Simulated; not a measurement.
# Calculated records

```
! title: Zr (P6_3/mmc): Migdal–Eliashberg transition temperature
! method: DFT PBE, scalar-relativistic, plane waves, PAW
! program: unnamed code
! settings of one run: cutoff 420 eV, 9×9×6 k-mesh, Methfessel-Paxton occupations, smearing width 0.2 eV, 18×18×8 scattering mesh, 3×3×2 q-mesh
! cost: 8 runs, 7.8 min in all on 4 threads of Intel Xeon Platinum 8488C (Sapphire Rapids), shared host (the runs of this entry)
! notes: In doubt: the program doubts the meshes or the phonons of the coupling sums (in some of the runs), which bears on λ, Tc and transport values. The resistivity is not converged: the component that moves most changes by 18 % between the two finest meshes at 300 K. By the run’s own test λ is not converged in the fine mesh: it moves by 20 % between the two finest. The run’s transport test calls it not converged in the mesh; ρ(300 K) moves by 18 % in the component that moves most. μ* is a typed number, phonons are harmonic, and spin fluctuations are left out; at μ* = 0.13 McMillan’s formula turns 1 % in λ into about 4.0 % in Tc.
! meshes: q 3×3×2, k 9×9×6, scattering 18×18×8
! coupling constant λ: 0.573
! log mean phonon energy ħω_log: 12.6 meV
! Allen–Dynes Tc at μ* = 0.1: 2.96 K
! Allen–Dynes Tc at μ* = 0.13: 2.01 K
! anisotropic Eliashberg Tc at μ* = 0.1: 2.86 K
! anisotropic Eliashberg Tc at μ* = 0.13: 1.91 K
CELL_PARAMETERS angstrom
3.23458 0.00000 0.00000
-1.61729 2.80123 0.00000
0.00000 0.00000 5.16409
ATOMIC_POSITIONS crystal
Zr 0.33333 0.66667 0.25000
Zr 0.66667 0.33333 0.75000
```

[Logs are printed without paths, hosts, clocks, repeated set-up lines and the standing remarks that a program may print on its own settings, such as how far it seeks lower states.]

[Hosts, paths, dates, database ids (printed as entryN), source tags and the programs' standing remarks are cut or masked in the printed files.]
